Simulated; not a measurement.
# TiAl3: convergence and level of theory in optics

Aim: to see which settings the spectrum of TiAl3 depends on, and what each costs.

Calculated with an electronic-structure code; DFT, PBE, plane-wave PAW, default files, scalar-relativistic, independent-particle optical response without local fields.

## (1) Set-up

It takes space group I4/mmm (No. 139, tetragonal). Conventional cell: a = 3.822 Å, b = 3.822 Å, c = 8.561 Å, α = 90.00°, β = 90.00°, γ = 90.00°. Ti has 12 Al at 2.70 to 2.87 Å nearest. Al has 8 Al at 2.70 to 2.87 Å and 4 Ti at 2.87 Å nearest. Nearest to Al lie 4 Ti at 2.70 Å and 8 Al at 2.87 Å. Farther neighbours are not listed.

## (2) Spectrum

The spectrum is a sum over vertical transitions between filled and empty bands at the fixed density, so many empty bands are needed.

input.yaml reads:

```yaml
crystal:
  lattice:
    - [-1.9111067713, 1.9111067713, 4.2806687947]
    - [1.9111067713, -1.9111067713, 4.2806687947]
    - [1.9111067713, 1.9111067713, -4.2806687947]
  atoms:
    - { symbol: Ti, position: [0.0, 0.0, 0.0] }
    - { symbol: Al, position: [0.25, 0.75, 0.5] }
    - { symbol: Al, position: [0.75, 0.25, 0.5] }
    - { symbol: Al, position: [0.5, 0.5, 0.0] }
kpoints:
  mp_grid: { grid: [11, 11, 11] }
scf:
  occupations: { method: fermi_dirac, width: 0.05 }
hamiltonian:
  xc: pbe
  pseudopotentials: { kind: paw }
output:
  optics:
    e_range: [0, 20]
    de: 0.05
    sigma: 0.1
    drude_damping: 0.03
    nscf_kmesh: { grid: [12, 12, 12] }
    bands: { spectra_wanted_up_to: 20 }
```

Started as:

```sh
> dft run input.yaml --threads 4 --pin off --max-ram 8192MiB --backend cpu --events-out ev --progress --plain --runs-dir out
```

Numbers of over 12 decimals in the logs are rounded to 6 here.

What it wrote:

```text
[...]
Crystal: 4 atoms, lattice volume = 62.538 Å³
Basis set: ecut = 420 eV, 1203 PW (Γ)
Bands: 15, of which v1, the nominal top of the filled ones, is band 11 counted from 1 (10 counted from 0)
[...]
Space group: I4/mmm (ITA 139), of the structure as read, at distance tolerance 4.0e-5 Å
k-points: 126 of 1331
[...]
SCF 1 converged in 8 iterations: F = -4113.761381 eV  dr2 = 6.68e-13
[...]
SCF converged after 8 iterations
Free energy (F): -4113.761381 eV
[...]
Fermi energy:    9.722543 eV
[...]
(head of the table of spectra)
# intraband_term = drude
# n_periodic_directions = 3
# eps1_interband_at_0(xx yy zz xy xz yz) = 70.374614 70.374614 84.115322 -0.000000 -0.000000 0.000000
# eps1_interband_at_0_completed(xx yy zz) = 70.395840 70.395840 84.136823
# k_sum = mesh_cells
# eps2_relative_error = 0.0021
# drude_weight_relative_error = 0.0066
# eps1_interband_at_0_relative_error = 0.0074
# f_sum_interband_n_eff(xx yy zz) = 14.908620 14.908620 15.002522
# f_sum_interband_n_eff_momentum_only(xx yy zz) = 12.911824 12.911824 13.070346
# fermi_ev = 9.711179
# fermi_mp_grid = 12 12 12
# fermi_mp_shift = 0 0 0
# occupation_method = fermi_dirac
# smearing_width_ev = 5e-2
# drude_damping_ev = 3e-2
# drude_plasma_energy_squared_ev2(xx yy zz xy xz yz) = 18.836336 18.836336 15.940689 0.000000 -0.000000 0.000000
# drude_plasma_energy_ev(xx yy zz) = 4.340085 4.340085 3.992579
# f_sum_intraband_n_eff(xx yy zz) = 0.854325 0.854325 0.722993
# f_sum_n_eff(xx yy zz) = 15.762946 15.762946 15.725515 of n_electrons = 21.000000
```

It took 22 s on 4 threads of Intel Xeon Platinum 8488C (Sapphire Rapids), shared host; peak memory 1.9 GiB; 84 s of CPU time.

This step gave:

| Item | Value |
| --- | --- |
| main peak of the optical conductivity above 1 eV, first axis | 4.393 eV |
| centre of weight of the strongest loss peak in the window | 16.00 eV |
| Drude plasma energy, first axis | 4.340 eV |
| bands summed | 43 |
| spectra valid up to | 24.73 eV |
| program's estimate of the k-sum error in Im epsilon | 0.21 % |
| electrons in the f-sum | 15.76 |

The Im ε has structure finer than the step of the table below, so its rows give means over 0.5 eV, whole bins alone (the curve runs from 0.3 to 20 eV). Peaks (eV: height): E ∥ x or y 2.25: 34.0, 3.10: 28.1, 4.40: 25.6; E ∥ z 1.60: 35.3, 4.60: 31.4.

Im ε against photon energy; means over each step:

| photon energy (eV) | E ∥ x or y | E ∥ z |
| --- | --- | --- |
| 1.0 | 19.0 | 12.2 |
| 1.5 | 17.0 | 31.6 |
| 2.0 | 26.0 | 32.1 |
| 2.5 | 26.7 | 24.3 |
| 3.0 | 25.7 | 19.5 |
| 3.5 | 20.9 | 13.9 |
| 4.0 | 21.4 | 18.5 |
| 4.5 | 22.0 | 28.8 |
| 5.0 | 13.6 | 18.5 |
| 5.5 | 8.19 | 10.2 |
| 6.0 | 4.86 | 4.92 |
| 6.5 | 3.19 | 2.55 |
| 7.0 | 2.20 | 1.68 |
| 7.5 | 1.50 | 1.26 |
| 8.0 | 1.16 | 0.966 |
| 8.5 | 0.911 | 0.773 |
| 9.0 | 0.741 | 0.621 |
| 9.5 | 0.578 | 0.479 |
| 10.0 | 0.466 | 0.396 |
| 10.5 | 0.350 | 0.334 |
| 11.0 | 0.272 | 0.293 |
| 11.5 | 0.247 | 0.268 |
| 12.0 | 0.212 | 0.226 |
| 12.5 | 0.182 | 0.164 |
| 13.0 | 0.162 | 0.151 |
| 13.5 | 0.135 | 0.141 |
| 14.0 | 0.126 | 0.138 |
| 14.5 | 0.123 | 0.116 |
| 15.0 | 0.116 | 0.110 |
| 15.5 | 0.118 | 0.0979 |
| 16.0 | 0.114 | 0.0878 |
| 16.5 | 0.105 | 0.0798 |
| 17.0 | 0.0948 | 0.0669 |
| 17.5 | 0.0914 | 0.0669 |
| 18.0 | 0.0879 | 0.0648 |
| 18.5 | 0.0855 | 0.0599 |
| 19.0 | 0.0788 | 0.0518 |
| 19.5 | 0.0723 | 0.0499 |

## (3) Functional LDA

The cell stays as it is, so only the potential changes with the functional.

This step: DFT, LDA, plane-wave PAW, default files, scalar-relativistic, independent-particle optical response without local fields.

input.yaml: that of step 2 with these lines changed.

```diff
@@ -15,3 +15,3 @@
 hamiltonian:
-  xc: pbe
+  xc: lda
   pseudopotentials: { kind: paw }
```

What it wrote:

```text
[...]
Crystal: 4 atoms, lattice volume = 62.538 Å³
Basis set: ecut = 420 eV, 1203 PW (Γ)
Bands: 15, of which v1, the nominal top of the filled ones, is band 11 counted from 1 (10 counted from 0)
[...]
k-points: 126 of 1331
[...]
SCF 1 converged in 8 iterations: F = -3990.590029 eV  dr2 = 6.52e-12
[...]
SCF converged after 8 iterations
Free energy (F): -3990.590029 eV
[...]
Fermi energy:    9.468435 eV
[...]
(head of the table of spectra)
# intraband_term = drude
# n_periodic_directions = 3
[...]
# eps1_interband_at_0_completed(xx yy zz) = 71.031659 71.031659 85.596534
# k_sum = mesh_cells
# eps2_relative_error = 0.0021
# drude_weight_relative_error = 0.0063
# eps1_interband_at_0_relative_error = 0.0077
# f_sum_interband_n_eff(xx yy zz) = 14.859987 14.859987 14.941754
# f_sum_interband_n_eff_momentum_only(xx yy zz) = 12.937869 12.937869 13.090497
# fermi_ev = 9.458082
# fermi_mp_grid = 12 12 12
# fermi_mp_shift = 0 0 0
# occupation_method = fermi_dirac
# smearing_width_ev = 5e-2
# drude_damping_ev = 3e-2
[...]
# drude_plasma_energy_ev(xx yy zz) = 4.298691 4.298691 3.960663
# f_sum_intraband_n_eff(xx yy zz) = 0.838107 0.838107 0.711480
# f_sum_n_eff(xx yy zz) = 15.698094 15.698094 15.653234 of n_electrons = 21.000000
```

Wall time 23 s (4 threads); peak memory 1.9 GiB.

Numbers from this step:

| Quantity | Value |
| --- | --- |
| main peak of the optical conductivity above 1 eV, first axis | 4.344 eV |
| centre of weight of the strongest loss peak in the window | 15.95 eV |
| Drude plasma energy, first axis | 4.299 eV |
| spectra valid up to | 24.58 eV |
| electrons in the f-sum | 15.70 |

The Im ε, E ∥ x or y has structure finer than the step of the table below, so its rows give means over 0.5 eV, whole bins alone (the curve runs from 0.3 to 20 eV). Peaks (eV: height): base run 2.25: 34.0, 3.10: 28.1, 4.40: 25.6; functional LDA 2.25: 34.0, 3.10: 27.9, 4.35: 26.0.

The runs together, line E ∥ x or y. Im ε, E ∥ x or y against photon energy; means over each step:

| photon energy (eV) | base run | functional LDA |
| --- | --- | --- |
| 1.0 | 19.0 | 19.1 |
| 1.5 | 17.0 | 17.2 |
| 2.0 | 26.0 | 26.2 |
| 2.5 | 26.7 | 26.9 |
| 3.0 | 25.7 | 25.8 |
| 3.5 | 20.9 | 21.8 |
| 4.0 | 21.4 | 22.6 |
| 4.5 | 22.0 | 21.7 |
| 5.0 | 13.6 | 12.9 |
| 5.5 | 8.19 | 7.89 |
| 6.0 | 4.86 | 4.56 |
| 6.5 | 3.19 | 3.06 |
| 7.0 | 2.20 | 2.09 |
| 7.5 | 1.50 | 1.46 |
| 8.0 | 1.16 | 1.13 |
| 8.5 | 0.911 | 0.890 |
| 9.0 | 0.741 | 0.723 |
| 9.5 | 0.578 | 0.557 |
| 10.0 | 0.466 | 0.447 |
| 10.5 | 0.350 | 0.333 |
| 11.0 | 0.272 | 0.264 |
| 11.5 | 0.247 | 0.239 |
| 12.0 | 0.212 | 0.204 |
| 12.5 | 0.182 | 0.178 |
| 13.0 | 0.162 | 0.156 |
| 13.5 | 0.135 | 0.132 |
| 14.0 | 0.126 | 0.124 |
| 14.5 | 0.123 | 0.122 |
| 15.0 | 0.116 | 0.115 |
| 15.5 | 0.118 | 0.119 |
| 16.0 | 0.114 | 0.113 |
| 16.5 | 0.105 | 0.105 |
| 17.0 | 0.0948 | 0.0921 |
| 17.5 | 0.0914 | 0.0895 |
| 18.0 | 0.0879 | 0.0865 |
| 18.5 | 0.0855 | 0.0862 |
| 19.0 | 0.0788 | 0.0775 |
| 19.5 | 0.0723 | 0.0723 |

The conductivity's main peak above 1 eV goes from 4.39 to 4.34 eV, the Drude plasma energy along the first axis goes from 4.34 to 4.30 eV and the centre of weight of the strongest loss peak goes from 16.0 to 15.9 eV, at about the same cost.

## (4) Functional r2SCAN

Against step 2, at the same geometry, the functional and the cutoff change.

One rung up from the GGA: a meta-GGA.

This step: DFT, r2SCAN, plane-wave PAW, default files, scalar-relativistic, independent-particle optical response without local fields.

input.yaml: that of step 3 with these lines changed.

```diff
@@ -15,3 +15,3 @@
 hamiltonian:
-  xc: lda
+  xc: r2scan
   pseudopotentials: { kind: paw }
```

Total energies of two functionals don't compare. The cutoff isn't typed and follows the default for these files.

What it wrote:

```text
[...]
Crystal: 4 atoms, lattice volume = 62.538 Å³
Basis set: ecut = 500 eV, 1555 PW (Γ), exchange–correlation on 160×160×160 points (64 copies of the dense FFT grid, shifted against one another)
Bands: 15, of which v1, the nominal top of the filled ones, is band 11 counted from 1 (10 counted from 0)
[...]
k-points: 126 of 1331
[...]
SCF 1 converged in 10 iterations: F = -4127.351145 eV  dr2 = 5.15e-13
[...]
SCF converged after 10 iterations
Free energy (F): -4127.351145 eV
[...]
Fermi energy:    9.730223 eV
[...]
(head of the table of spectra)
# intraband_term = drude
# n_periodic_directions = 3
[...]
# eps1_interband_at_0_completed(xx yy zz) = 65.082836 65.082836 80.053156
# k_sum = mesh_cells
# eps2_relative_error = 0.0023
# drude_weight_relative_error = 0.0087
# eps1_interband_at_0_relative_error = 0.0079
# f_sum_interband_n_eff(xx yy zz) = 15.757646 15.757646 15.881483
# f_sum_interband_n_eff_momentum_only(xx yy zz) = 12.248645 12.248645 12.408416
# fermi_ev = 9.715729
# fermi_mp_grid = 12 12 12
# fermi_mp_shift = 0 0 0
# occupation_method = fermi_dirac
# smearing_width_ev = 5e-2
# drude_damping_ev = 3e-2
[...]
# drude_plasma_energy_ev(xx yy zz) = 4.530390 4.530390 4.145711
# f_sum_intraband_n_eff(xx yy zz) = 0.930890 0.930890 0.779516
# f_sum_n_eff(xx yy zz) = 16.688535 16.688535 16.660999 of n_electrons = 21.000000
```

Elapsed: 44 s, on 4 threads; peak memory 2.2 GiB.

Numbers from this step:

```
main peak of the optical conductivity above 1 eV, first axis : 4.762 eV
centre of weight of the strongest loss peak in the window    : 16.57 eV
Drude plasma energy, first axis                              : 4.530 eV
spectra valid up to                                          : 26.26 eV
program's estimate of the k-sum error in Im epsilon          : 0.23 %
electrons in the f-sum                                       : 16.69
```

The Im ε, E ∥ x or y has structure finer than the step of the table below, so its rows give means over 0.5 eV, whole bins alone (the curve runs from 0.3 to 20 eV). Peaks (eV: height): base run 2.25: 34.0, 3.10: 28.1, 4.40: 25.6; functional r2SCAN 2.35: 32.4, 3.30: 26.8, 4.75: 22.5.

The runs together, line E ∥ x or y. Im ε, E ∥ x or y against photon energy; means over each step:

| photon energy (eV) | base run | functional r2SCAN |
| --- | --- | --- |
| 1.0 | 19.0 | 18.5 |
| 1.5 | 17.0 | 15.5 |
| 2.0 | 26.0 | 19.8 |
| 2.5 | 26.7 | 27.6 |
| 3.0 | 25.7 | 23.0 |
| 3.5 | 20.9 | 22.1 |
| 4.0 | 21.4 | 17.0 |
| 4.5 | 22.0 | 18.7 |
| 5.0 | 13.6 | 17.8 |
| 5.5 | 8.19 | 12.1 |
| 6.0 | 4.86 | 7.05 |
| 6.5 | 3.19 | 4.60 |
| 7.0 | 2.20 | 3.11 |
| 7.5 | 1.50 | 2.11 |
| 8.0 | 1.16 | 1.47 |
| 8.5 | 0.911 | 1.15 |
| 9.0 | 0.741 | 0.916 |
| 9.5 | 0.578 | 0.745 |
| 10.0 | 0.466 | 0.617 |
| 10.5 | 0.350 | 0.496 |
| 11.0 | 0.272 | 0.393 |
| 11.5 | 0.247 | 0.299 |
| 12.0 | 0.212 | 0.262 |
| 12.5 | 0.182 | 0.237 |
| 13.0 | 0.162 | 0.197 |
| 13.5 | 0.135 | 0.177 |
| 14.0 | 0.126 | 0.156 |
| 14.5 | 0.123 | 0.133 |
| 15.0 | 0.116 | 0.126 |
| 15.5 | 0.118 | 0.122 |
| 16.0 | 0.114 | 0.115 |
| 16.5 | 0.105 | 0.117 |
| 17.0 | 0.0948 | 0.111 |
| 17.5 | 0.0914 | 0.103 |
| 18.0 | 0.0879 | 0.0956 |
| 18.5 | 0.0855 | 0.0927 |
| 19.0 | 0.0788 | 0.0887 |
| 19.5 | 0.0723 | 0.0819 |

The conductivity's main peak above 1 eV goes from 4.39 to 4.76 eV, the Drude plasma energy along the first axis goes from 4.34 to 4.53 eV and the centre of weight of the strongest loss peak goes from 16.0 to 16.6 eV, at 2.0 times the base run's time.

## (5) Runs side by side

Times are for 4 threads of Intel Xeon Platinum 8488C (Sapphire Rapids), shared host. The runs compared:

| no. | run | Drude plasma energy, first axis (eV) | main peak of the optical conductivity above 1 eV, first axis (eV) | centre of weight of the strongest loss peak in the window (eV) | time | memory (GiB) |
| --- | --- | --- | --- | --- | --- | --- |
| 1 | spectrum | 4.340 | 4.393 | 16.00 | 22 s | 1.9 |
| 2 | functional LDA | 4.299 | 4.344 | 15.95 | 23 s | 1.9 |
| 3 | functional r2SCAN | 4.530 | 4.762 | 16.57 | 44 s | 2.2 |

## (6) Outcome

```json
{"main peak of the optical conductivity above 1 eV, first axis": "4.39 eV", "Drude plasma energy, first axis": "4.34 eV", "centre of weight of the strongest loss peak in the window, first axis": "16.0 eV"}
```

In words: The Drude plasma energy along the first axis moves most in “functional r2SCAN” (+4 %). It changes by under 1 % in “functional LDA”. Along x the bare Drude plasma energy is 4.3 eV; Re ε first rises through zero at 0.96 eV, far lower, because interband transitions screen the carriers. Im ε is 18 there, so the loss peak at that energy is weak. Across the runs of step 5 the Drude plasma energy, first axis runs from 4.30 eV (functional LDA) to 4.53 eV (functional r2SCAN), while the wall time spans a factor of 2.0. In the base run ε includes the program's bounded estimate of what the bands above those summed add. The carriers' damping of 0.03 eV is typed, not computed; at 0.8 eV the carriers give 4 % of Im ε along the first axis; the rest comes from the sum over bands, which at low energy also holds close bands and the noise of the mesh. The Fermi-Dirac width of 0.05 eV acts as an electron temperature of 580 K in the carriers' term.

[Logs are printed without paths, hosts, clocks, repeated set-up lines and the standing remarks that a program may print on its own settings, such as how far it seeks lower states.]

[Hosts, paths, dates, database ids (printed as entryN), source tags and the programs' standing remarks are cut or masked in the printed files.]
